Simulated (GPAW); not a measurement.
# Core-hole calculation of the O K edge in SrHfO3 (Pm-3m), part 3 of 3

What does one-electron theory with a core hole give for the O K edge of SrHfO3 (Pm-3m)?

GPAW 26.7.0; X-ray absorption from dipole matrix elements to empty bands, plane-wave PAW LDA.

So far. Step 5 (Spectrum with FCH, O atom 3): The hole costs E(hole) − E(ground) = 525.98 eV, and the lowest empty level of the hole cell on the spectrum's mesh lies at 9.24 eV, which puts the zero at 535.23 eV. One term is added: -8.83 eV, since the hole is spin-paired here and a spin-polarised one costs that much less in the free atom (computed apart). The photon energy is then 526.39 eV.

## Step 8: Spectrum with FCH, O atom 3

Another set-up is tried: cutoff (eV) to 160.

Input file xas.py:

```python
import numpy as np
from ase import Atoms
from ase.parallel import parprint, paropen
from gpaw import GPAW, PW, FermiDirac, Mixer, MixerDif, setup_paths
from gpaw.test import gen
setup_paths.insert(0, '.')
gen('O', name='fch1s', xcname='LDA', corehole=(1, 0, 1), write_xml=True)
from gpaw.mpi import world
world.barrier()

atoms = Atoms('Hf4Sr4O12',
    cell=[[4.1138, 4.1138, 4.1138],
     [-4.1138, 4.1138, -4.1138],
     [-4.1138, -4.1138, 4.1138]],
    scaled_positions=[[0, 0, 0],
     [0, 0.5, 0.5],
     [0.5, 0, 0.5],
     [0.5, 0.5, 0],
     [0.5, 0, 0],
     [0.5, 0.5, 0.5],
     [0, 0, 0.5],
     [0, 0.5, 0],
     [0.25, 0, 0.25],
     [0.25, 0.5, 0.75],
     [0.75, 0, 0.75],
     [0.75, 0.5, 0.25],
     [0.25, 0.25, 0],
     [0.25, 0.75, 0.5],
     [0.75, 0.25, 0.5],
     [0.75, 0.75, 0],
     [0, 0.75, 0.75],
     [0, 0.25, 0.25],
     [0.5, 0.75, 0.25],
     [0.5, 0.25, 0.75]],
    pbc=True)
atoms.calc = calc = GPAW(legacy_gpaw=True, mode=PW(160), xc='LDA', setups={8: 'fch1s'},
    kpts={'size': (3, 3, 3), 'gamma': True}, occupations=FermiDirac(0.02),
    charge=0, mixer=Mixer(0.1, 5, 50), maxiter=150,
    convergence={'density': 0.0001}, txt='scf.txt')
energy = atoms.get_potential_energy() + calc.get_reference_energy()
ef = calc.get_fermi_level()
out = dict(energy=energy, fermi=ef, forces=atoms.get_forces().tolist())
parprint(f'all-electron energy {energy:.4f} eV, Fermi level {ef:.4f} eV')
ev = np.array([[calc.get_eigenvalues(k, s) for k in range(len(calc.get_ibz_k_points()))] for s in range(calc.get_number_of_spins())])
out['homo'], out['lumo'], out['counts'] = ev[ev < ef].max(), ev[ev > ef].min(), sorted(set((ev < ef).sum((0, 2)).tolist()))
out['filled'] = (ev[:, 0] < ef).sum(1).tolist()

from ase.units import Ha
from gpaw.xas import dipole_matrix_elements
nb = int(calc.get_number_of_electrons() / 2) + 188
top, nb = nb, nb + 8 + nb // 12
nscf = calc.fixed_density(kpts={'size': (3, 3, 3), 'gamma': True}, nbands=nb,
    convergence={'bands': top, 'eigenstates': 1e-5}, maxiter=60, txt='nscf.txt')
cell = atoms.cell.array
ops = [cell.T @ U.T @ np.linalg.inv(cell.T) for U in nscf.wfs.kd.symmetry.op_scc]
filled = [80]  # bands filled in the ground state, by spin
E = np.arange(-6, 34, 0.1)
fwhm = np.interp(E, [4, 25], [0.9, 3.5])
Y, X, zero, highest = 0, 0, 1e9, 1e9
for spin in range(nscf.get_number_of_spins()):
    wfs = nscf.wfs
    A = dipole_matrix_elements(wfs.setups[8])
    eps = np.zeros((wfs.kd.nibzkpts, nb))
    d = np.zeros((3, A.shape[1], wfs.kd.nibzkpts, nb), complex)
    for kpt in wfs.kpt_u:
        if kpt.s == spin and 8 in kpt.P_ani:
            eps[kpt.k] = kpt.eps_n * Ha
            d[:, :, kpt.k] = (kpt.weight * wfs.nspins / 2) ** 0.5 * np.inner(A, kpt.P_ani[8])
    world.sum(eps)
    world.sum(d)
    T = np.einsum('amkn,bmkn->abkn', d, d.conj()).real
    T = sum(np.einsum('ai,ijkn,bj->abkn', R, T, R) for R in ops) / len(ops)
    empty = np.ones_like(eps, bool) & (np.arange(nb) >= filled[spin])
    zero, highest = min(zero, eps[empty].min()), min(highest, eps[:, top - 1].min())
    lines = [(eps, T, empty)] if spin == 0 else lines + [(eps, T, empty)]
for eps, T, empty in lines:
    f = np.einsum('aakn->akn', T).reshape(3, -1)
    x = eps.ravel() - zero
    w = np.interp(x, E, fwhm) / 2.35482
    g = np.exp(-0.5 * ((E[:, None] - x) / w) ** 2) / (w * (2 * np.pi) ** 0.5)
    Y = Y + (f * empty.ravel()) @ g.T
    X = X + (f * ~empty.ravel()) @ g.T
out.update(E=E.round(2).tolist(), xas=Y.tolist(), xes=X.tolist(), zero=zero, valid=highest - zero, nk=len(eps), nb=nb)
for i in range(0, len(E), 10):
    parprint(f'{E[i]:7.2f}', *(f'{v:10.3e}' for v in Y[:, i]))
import json
with paropen('out.json', 'w') as f:
    json.dump(out, f)
```

Started as:

```console
> OMP_NUM_THREADS=1 mpirun -n 4 gpaw python xas.py
```

Numbers of over 12 decimals in the logs are rounded to 6 here.

Log:

```text
Input parameters:
  convergence: {density: 0.0001}
  kpts: {gamma: True,
         size: (3, 3, 3)}
  maxiter: 150
  mixer: {backend: pulay,
          beta: 0.1,
          method: separate,
          nmaxold: 5,
          weight: 50}
  mode: {ecut: 160.0,
         name: pw}
  occupations: {fixmagmom: False,
                name: fermi-dirac,
                width: 0.02}
  setups: {8: fch1s}

Initialize ...

[...]
*p    :    -0.067100
*d    :     0.000000
--------------------------------

Diagonalizing with gridspacing h=0.050

state   all-electron     PAW
-------------------------------
2s:      -1.594915    -1.596334
2p:      -1.067100    -1.073375
*d:                   -0.060686
*f:                   -0.013559
-------------------------------
all-electron energy -2007680.4158 eV, Fermi level 8.5871 eV
[...]
32.00  2.651e-05  2.651e-05  2.714e-05
  33.00  2.303e-05  2.303e-05  2.846e-05
[key lines of the parts left out:]
Converged after 19 iterations.
Dipole moment: (0.000000, 0.000000, -0.431845) |e|*Ang
Free energy:   +256.068546
Fermi level: 8.58712
```

The job ended after 62 s (4 MPI ranks of Arm Neoverse V1, shared host; peak memory 0.24 GiB; 4.1 min of CPU time).

The run finished. A setting was moved off its sound value on purpose, so it serves as a test and not as the result.

The fault put into the input: the cutoff is far too low.

This run also has another mesh (3×3×3 against 4×4×4), so part of the 68 % r.m.s. difference comes from the mesh. The highest intensity below 16 eV goes from 2.0 eV (3.02) to 3.3 eV (2.32).

| E (eV) | first run | this run |
| --- | --- | --- |
| -2.0 | 0.00 | 0.00 |
| -0.5 | 0.00 | 0.00 |
| 1.0 | 0.81 | 0.06 |
| 2.5 | 2.05 | 0.86 |
| 4.0 | 1.33 | 1.75 |
| 5.5 | 0.98 | 1.46 |
| 7.0 | 1.11 | 0.98 |
| 8.5 | 1.96 | 0.72 |
| 10.0 | 0.95 | 1.42 |
| 11.5 | 0.57 | 1.82 |
| 13.0 | 0.32 | 0.94 |
| 14.5 | 0.64 | 0.56 |
| 16.0 | 1.00 | 0.57 |
| 17.5 | 0.76 | 0.85 |
| 19.0 | 0.53 | 0.91 |
| 20.5 | 0.42 | 0.61 |
| 22.0 | 0.40 | 0.43 |
| 23.5 | 0.52 | 0.39 |
| 25.0 | 0.70 | 0.46 |
| 26.5 | 0.89 | 0.58 |
| 28.0 | 1.05 | 0.69 |
| 29.5 | 1.13 | 0.84 |
| 31.0 | 1.06 | 0.98 |

## Step 9: What the core hole does

Both curves are counted from their own zero, so only the shift of weight within the empty states shows.

| E (eV) | no hole | FCH |
| --- | --- | --- |
| -2.0 | 0.00 | 0.00 |
| -1.0 | 0.00 | 0.00 |
| 0.0 | 0.02 | 0.05 |
| 1.0 | 0.28 | 0.81 |
| 2.0 | 1.17 | 3.02 |
| 3.0 | 1.89 | 1.24 |
| 4.0 | 2.17 | 1.33 |
| 5.0 | 1.55 | 0.89 |
| 6.0 | 0.71 | 1.08 |
| 7.0 | 0.76 | 1.11 |
| 8.0 | 0.83 | 1.88 |
| 9.0 | 1.44 | 1.65 |
| 10.0 | 1.82 | 0.95 |
| 11.0 | 1.53 | 0.69 |
| 12.0 | 0.87 | 0.45 |
| 13.0 | 0.57 | 0.32 |
| 14.0 | 0.49 | 0.47 |
| 15.0 | 0.63 | 0.81 |
| 16.0 | 0.84 | 1.00 |
| 17.0 | 0.85 | 0.88 |
| 18.0 | 0.72 | 0.66 |
| 19.0 | 0.59 | 0.53 |
| 20.0 | 0.48 | 0.45 |
| 21.0 | 0.39 | 0.40 |
| 22.0 | 0.33 | 0.40 |
| 23.0 | 0.34 | 0.47 |
| 24.0 | 0.40 | 0.58 |
| 25.0 | 0.48 | 0.70 |
| 26.0 | 0.58 | 0.82 |
| 27.0 | 0.68 | 0.95 |
| 28.0 | 0.77 | 1.05 |
| 29.0 | 0.84 | 1.11 |
| 30.0 | 0.88 | 1.12 |
| 31.0 | 0.87 | 1.06 |
| 32.0 | 0.83 | 0.96 |

With each curve scaled to its own mean, the area from −2 to 6 eV with the hole is 7.7 against 7.4, and the centre of weight from −1 to 20 eV moves by -0.6 eV (first and strongest maxima below 20 eV: 2.8 eV (1.93), 4.3 eV (2.36) and 10.1 eV (1.83) without the hole, 2.0 eV (3.02), 3.6 eV (1.50) and 8.3 eV (1.98) with it); the shape changes all the same, by 53 % r.m.s.

## Step 10: Outcome

- absorber and edge: O K, atom 3 of the ground-state input (counted from 1)
- surroundings: 2 Hf at 2.06 Å (linear, site symmetry 4/mmm)
- highest intensity below 16 eV: 2.0 eV above the zero, height 3.02
- photon energy of the zero, with the added terms: 526.4 eV (raw 535.2 eV; LDA puts this hole about 4 eV below PBE, itself good to a few eV)

In words: The O K edge of atom 3, with 2 Hf at 2.06 Å (linear, site symmetry 4/mmm), has its highest intensity of the first 16 eV at 2.0 eV above the zero, near 528 eV in photon energy (LDA puts this hole about 4 eV below PBE, itself good to a few eV), 3.0 times the mean level of the first 20 eV (Gaussian full width 0.9 eV up to 4 eV, rising linearly to 3.5 eV at 25 eV). With each curve scaled to its own mean, the area from −2 to 6 eV with the hole is 7.7 against 7.4, and the centre of weight from −1 to 20 eV moves by -0.6 eV (first and strongest maxima below 20 eV: 2.8 eV (1.93), 4.3 eV (2.36) and 10.1 eV (1.83) without the hole, 2.0 eV (3.02), 3.6 eV (1.50) and 8.3 eV (1.98) with it); the shape changes all the same, by 53 % r.m.s. The neutral-cell energy lies +0.5 eV from the charged-cell zero, a gap made of the charged-cell error and of where the added electron settles. The mesh is coarse (0.27 Å⁻¹ between points), so small maxima may be mesh ripples. Lifetime broadening is put in by hand, and intensities beyond about 20 eV depend on it and on the partial waves; weight that the partial waves miss at high energy is lost. The structure is a published determination, not relaxed.

[Banner, clock and machine lines of the logs are left out without a mark of their own.]

[Logs are printed without paths, hosts, clocks, repeated set-up lines and the standing remarks that a program may print on its own settings, such as how far it seeks lower states.]

[Hosts, paths, dates, database ids (printed as entryN), source tags and the programs' standing remarks are cut or masked in the printed files.]

[Lists of maxima count a maximum above −3 eV only where it reaches 4 % of the highest in the window and stands out from its surroundings by 2 % of it (1.5 % where it reaches 55 %); shoulders and weaker maxima are passed over, and of the rest the first, up to two pre-edge ones and the few strongest are named.]
